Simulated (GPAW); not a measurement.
## NaCl (Pm-3m): refractive index against wavelength

The refractive index of NaCl (Pm-3m) below the direct gap (4.62 eV on the mesh) is read from one computed spectrum, n = √(Re ε).

Symmetry: Pm-3m, No. 221, cubic system. The conventional cell has a = 2.860 Å, b = 2.860 Å, c = 2.860 Å, α = 90.00°, β = 90.00°, γ = 90.00°. Around Cl on site b lie 8 Na at 2.48 Å. Around Na on site a lie 8 Cl at 2.48 Å.

Method: GPAW 26.7.0, RPBE, RPA, k-mesh 12×12×12, local fields up to 80 eV, Lorentzian half width 0.1 eV.

Launch of the response step: `OMP_NUM_THREADS=1 python df.py`. The run took 16 s, its band step included, on 1 thread of Arm Neoverse V1, on a shared host.

| wavelength (nm) | photon energy E (eV) | n |
| --- | --- | --- |
| 1064 | 1.165 | 1.7420 |
| 850 | 1.459 | 1.7452 |
| 700 | 1.771 | 1.7494 |
| 633 | 1.959 | 1.7523 |
| 532 | 2.331 | 1.7591 |
| 450 | 2.755 | ? |
| 405 | 3.061 | 1.7767 |

In the single-oscillator model n² − 1 = E₀E_d/(E₀² − E²), so 1/(n² − 1) = E₀/E_d − E²/(E₀E_d) is linear in E².

Working, on the rows shown:

| x = E² (eV²) | y = 1/(n² − 1) |
| --- | --- |
| 1.35784 | 0.491506 |
| 2.12762 | 0.488825 |
| 3.13716 | 0.485343 |
| 3.83641 | 0.482962 |
| 5.43137 | 0.477456 |
| 9.37179 | 0.463679 |

Means: x̄ = 4.2104, ȳ = 0.48163. Σ(x − x̄)(y − ȳ) = -0.1454, Σ(x − x̄)² = 41.9. Slope = -0.1454 / 41.9 = -0.00347; intercept = ȳ − slope · x̄ = 0.49624. Turned back into n, the line misses the rows shown by at most 8.1e-05.

Task: Fill in the last column of the withheld row.

Result: At x = 7.5912 the line gives y = 0.4699, that is 1.7687. The run gave 1.7686, so the interpolation is off by 5.1e-05, 0.1 % of the range in the table.

Refitted with all rows, the slope is -0.003468 and the intercept 0.49623. These give E₀ = √(intercept/−slope) = 11.96 eV and E_d = E₀/intercept = 24.1 eV; E₀ is 2.6 times the direct gap. The electronic limit at long wavelengths, without lattice vibrations, is n = √(1 + 1/intercept) = 1.736. Excitons are left out; RPBE gaps are as a rule too small. The values come from a sum over the points of one k-mesh and carry its error, which grows as the direct gap shrinks.
